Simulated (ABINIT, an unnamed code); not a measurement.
# MgO (P6_3mc): G0W0 with ABINIT, start to end, part 3 of 3

How does a plane-wave GW calculation on MgO (P6_3mc) run from the first input to the gap?

ABINIT 10.8.3; PBEsol and many-body steps on it, plane waves. Known limits of the many-body steps: not at the basis limit; coarse k mesh.

So far. Step 4 (Empty states on the mesh, 3×3×2 mesh, 164 bands): On this mesh the gap is 3.365 eV. Step 5 (Screening, 3×3×2 mesh, 156 bands, screening to 217.7 eV): Local fields lower ε∞ by 7 %. On a Γ-centred mesh this coarse the value itself is usually too large, while a short band sum pulls it down.

## (6) Self-energy, 3×3×2 mesh, 156 bands, screening to 217.7 eV

The self-energy is evaluated for the states that the input lists, and the levels follow from it, in one-shot runs by the linearised quasiparticle equation.

This step: G0W0 on PBEsol, plane waves, norm-conserving pseudopotentials.

run.abi reads:

```
acell 3*1.0 Angstrom
rprim 
  3.307786986490 0.000000000027 0.000000000000
  -1.653893493269 2.864627560595 0.000000000000
  0.000000000000 0.000000000000 4.982881670000
ntypat 2
znucl 12 8
natom 4
typat 1 1 2 2
xred 
  0.333333333333 0.666666666667 0.002159740000
  0.666666666667 0.333333333333 0.502159740000
  0.333333333333 0.666666666667 0.402440260000
  0.666666666667 0.333333333333 0.902440260000
pp_dirpath "pseudos"
pseudos "Mg.upf, O.upf"
ecut 38
ngkpt 3 3 2
nshiftk 1
shiftk 0 0 0
kptopt 1
chksymbreak 0
istwfk *1
occopt 1
irdwfk 1
optdriver 4
nband 156
gwcalctyp 0
ecutsigx 38
symsigma 1
nkptgw 1
kptgw 
  0.0000000000 0.0000000000 0.0000000000
bdgw 
  14 18
ecuteps 8
irdscr 1
ppmodel 1
indata_prefix "in"
outdata_prefix "out"
tmpdata_prefix "tmp"
```

Command:

```console
$ OMP_NUM_THREADS=1 mpirun -n 4 abinit run.abi > log
```

Numbers of over 12 decimals in the logs are rounded to 6 here.

The log of the run:

```text
.Version 10.8.3 of ABINIT. v10.8.2 released Aug 2026.

 Symmetries : space group P6_3 m c (#186); Bravais hP (primitive hexag.)
[... echo of the input left out ...]
== DATASET  1 ==================================================================
-   mpi_nproc: 4, omp_nthreads: 1 (-1 if OMP is not activated)

--- !DatasetInfo
iteration_state: {dtset: 1, }
dimensions: {natom: 4, nkpt: 6, mband: 156, nsppol: 1, nspinor: 1, nspden: 1, mpw: 3588, }
cutoff_energies: {ecut:  38.0, pawecutdg:  -1.0, }
electrons: {nelect:   3.20000000E+01, charge:   0.00000000E+00, occopt:   1.00000000E+00, tsmear:   1.00000000E-02, }

 SIGMA: Calculation of the GW corrections

 Based on a program developped by R.W. Godby, V. Olevano, G. Onida, and L. Reining.
 Incorporated in ABINIT by V. Olevano, G.-M. Rignanese, and M. Torrent.
.Using double precision arithmetic ; gwpc =  8

[... cell and pseudopotentials left out ...]
--------------------------------------------------------------------------------

 ==== K-mesh for the wavefunctions ====
 Number of points in the irreducible wedge :     6
[... list of points left out ...]
 Together with 12 symmetry operations and time-reversal symmetry
 yields    18 points in the full Brillouin Zone.

 ==== Q-mesh for screening function ====
 Number of points in the irreducible wedge :     6
[... list of points left out ...]
 Together with 12 symmetry operations and time-reversal symmetry
 yields    18 points in the full Brillouin Zone.

 vcoul_init : cutoff-mode = AUXILIARY_FUNCTION
 q-points for optical limit:   1
     1)      0.000010    0.000020    0.000030
 setmesh: FFT mesh size selected  =    32x   32x   54
          total number of points  =        55296

 Number of electrons calculated from density =   32.0000; Expected =   32.0000
 average of density, n =  0.100431
 r_s =    1.3346
 omega_plasma =   30.5696 [eV]

 === KS Band Gaps ===
  >>>> For spin  1
   Minimum direct gap =   3.3649 [eV], located at k-point      :   0.0000  0.0000  0.0000
   Fundamental gap    =   3.3649 [eV], Top of valence bands at :   0.0000  0.0000  0.0000
                                       Bottom of conduction at :   0.0000  0.0000  0.0000
 SIGMA fundamental parameters:
 PLASMON POLE MODEL  1
 number of plane-waves for SigmaX                 3549
 number of plane-waves for SigmaC and W            311
 number of plane-waves for wavefunctions          3549
 number of bands                                   156
 number of independent spin polarizations            1
 number of spinorial components                      1
 number of k-points in IBZ                           6
 number of q-points in IBZ                           6
 number of symmetry operations                      12
 number of k-points in BZ                           18
 number of q-points in BZ                           18
 number of frequencies for dSigma/dE                 9
 frequency step for dSigma/dE [eV]                0.25
 number of omega for Sigma on real axis              0
 max omega for Sigma on real axis  [eV]           0.00
 zcut for avoiding poles [eV]                     0.10

 EPSILON^-1 parameters (SCR file):
 dimension of the eps^-1 matrix on file            311
 dimension of the eps^-1 matrix used               311
 number of plane-waves for wavefunctions          3549
 number of bands                                   156
 number of q-points in IBZ                           6
 number of frequencies                               2
 number of real frequencies                          1
 number of imag frequencies                          1

 matrix elements of self-energy operator (all in [eV])

 Perturbative Calculation

--- !SelfEnergy_ee
iteration_state: {dtset: 1, }
kpoint     : [   0.000,    0.000,    0.000, ]
spin       : 1
KS_gap     :    3.365
QP_gap     :    5.465
Delta_QP_KS:    2.100
data: !SigmaeeData |
     Band     E0 <VxcDFT>   SigX SigC(E0)      Z dSigC/dE  Sig(E)    E-E0       E
       14   1.814 -19.089 -24.713   4.056   0.788  -0.269 -20.325  -1.235   0.579
       15   1.814 -19.089 -24.713   4.056   0.788  -0.269 -20.325  -1.235   0.579
       16   2.259 -19.448 -24.889   3.992   0.790  -0.267 -20.592  -1.144   1.115
       17   5.624 -10.879  -6.575  -3.181   0.852  -0.174  -9.923   0.956   6.580
       18  10.677 -10.754  -5.463  -3.827   0.853  -0.173  -9.505   1.249  11.926

== END DATASET(S) ==============================================================
================================================================================

 -outvars: echo values of variables after computation  --------
           etotal      0.0000000000E+00
            nband         156
             nkpt           6
          spgroup         186
 [... the other variables as echoed above ...]

 Calculation completed.
```

Numbers from this step:

| Property | Result |
| --- | --- |
| G0W0 gap on the points computed | 5.465 eV |
| starting gap on the mesh | 3.365 eV |
| k of the valence top | 0, 0, 0 |
| k of the conduction bottom | 0, 0, 0 |
| Z at the valence top | 0.79 |
| Z at the conduction bottom | 0.852 |
| least direct G0W0 gap on the computed points | 5.465 eV |

The gap on the mesh goes from 3.36 eV to 5.46 eV, a correction of +2.10 eV.

Limits: finite bands, cutoff and mesh; coarse k mesh. v1 is the top filled band, c1 the lowest empty one. Levels before and after the correction, in eV, zero at the valence-band top of each column:

|  | conduction bottom | valence top |
| --- | --- | --- |
| Kohn-Sham | 3.36 | 0.00 |
| G0W0 | 5.46 | 0.00 |

|  | level | energy (eV) |
| --- | --- | --- |
| Kohn-Sham | Γ v3-v2 | -0.445 |
| Kohn-Sham | Γ v1 | 0.000 |
| Kohn-Sham | Γ c1 | 3.365 |
| Kohn-Sham | Γ c2 | 8.419 |
| G0W0 | Γ v3-v2 | -0.536 |
| G0W0 | Γ v1 | 0.000 |
| G0W0 | Γ c1 | 5.465 |
| G0W0 | Γ c2 | 10.811 |

## (8) Results

```json
{"PBEsol gap": "3.36 eV, direct", "G0W0 gap on the mesh": "5.46 eV", "GW settings": "3×3×2 mesh, 156 bands, screening to 217.7 eV, Godby-Needs plasmon pole", "known limits": "not at the basis limit; coarse k mesh"}
```

G0W0 moves the gap on the mesh from 3.36 eV to 5.46 eV (+2.10 eV), with Z of 0.79 and 0.85 at the edges. Local fields lower the RPA ε∞ on this mesh from 3.41 to 3.15; a Γ-centred mesh this coarse tends to raise both, most where the direct gap is narrow, while a short band sum lowers them. Only 1 of the mesh's irreducible points was corrected, so a valley elsewhere could overtake. The dearest step here is «empty states on the mesh». Bands and cutoff are finite, so the gap is not at the basis limit. The miss can reach some tenths of an eV and take either sign; the mesh is an error of its own. In the G0W0 run levels were corrected at 1 k point alone, so a gap called «on the mesh» is the least over those, and an edge elsewhere would be missed. The 3×3×2 mesh is coarse for this cell, which bears on the long-range parts of exchange and screening.

[Paths, hosts, dates, memory and timing lines, banners, echoed tables and standing remarks are left out of the program output.]

[Logs are printed without paths, hosts, clocks, repeated set-up lines and the standing remarks that a program may print on its own settings, such as how far it seeks lower states.]

[Runs of the session that timed out or met a known fault of the program may be left out.]

[Hosts, paths, dates, database ids (printed as entryN), source tags and the programs' standing remarks are cut or masked in the printed files.]

[G0W0 gaps are taken among the corrected bands and points alone; a level outside them can change the order at an edge.]

[Where the unnamed code stands beside ABINIT at settings called matched, ABINIT's density can come from a denser mesh and the files from another edition; pairs whose starting gaps differed by over 0.03 eV were left out, so agreement reads better than it is.]
